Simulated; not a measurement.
Rows from a G0W0 calculation on CdBr2 (layers cut from the bulk crystal) (G0W0 on PBEsol, plane waves, PAW; 6×6×1 mesh, 657 empty bands, screening to 65 eV), in eV. Spin-orbit coupling is left out.

```csv
row,k,band,start,Σx,Σc at the solution,Vxc
A,Γ,c1,-4.010,-9.574,-3.100,-13.642
B,Γ,v1,-7.081,-21.595,2.449,-18.205
C,Γ,c2,-3.269,-10.230,-3.148,-14.435
```

Question: Work out each quasiparticle level and how far it moved.

The quasiparticle equation reads E = start + Σx + Σc(E) − Vxc.

```csv
row,E (eV),shift (eV)
A,-3.041,+0.968
B,-8.022,−0.941
C,-2.212,+1.058
```

Limits: not at the basis limit; coarse mesh for a sheet; no spin-orbit coupling.

Measured cost: 17 min on 4 threads of Arm Neoverse V2, shared host (G0W0, PBEsol, CdBr2, 6 atoms, k-mesh 6×6×1, cutoff 420 eV, 657 empty bands, screening cutoff 65 eV, contour deformation).

[Paths, hosts, dates, memory and timing lines, banners, echoed tables and standing remarks are left out of the program output.]

[Logs are printed without paths, hosts, clocks, repeated set-up lines and the standing remarks that a program may print on its own settings, such as how far it seeks lower states.]

[Runs of the session that timed out or met a known fault of the program may be left out.]

[Cells called generated may have been cut or substituted from an entry of the Crystallography Open Database or the Materials Project.]

[Hosts, paths, dates, database ids (printed as entryN), source tags and the programs' standing remarks are cut or masked in the printed files.]
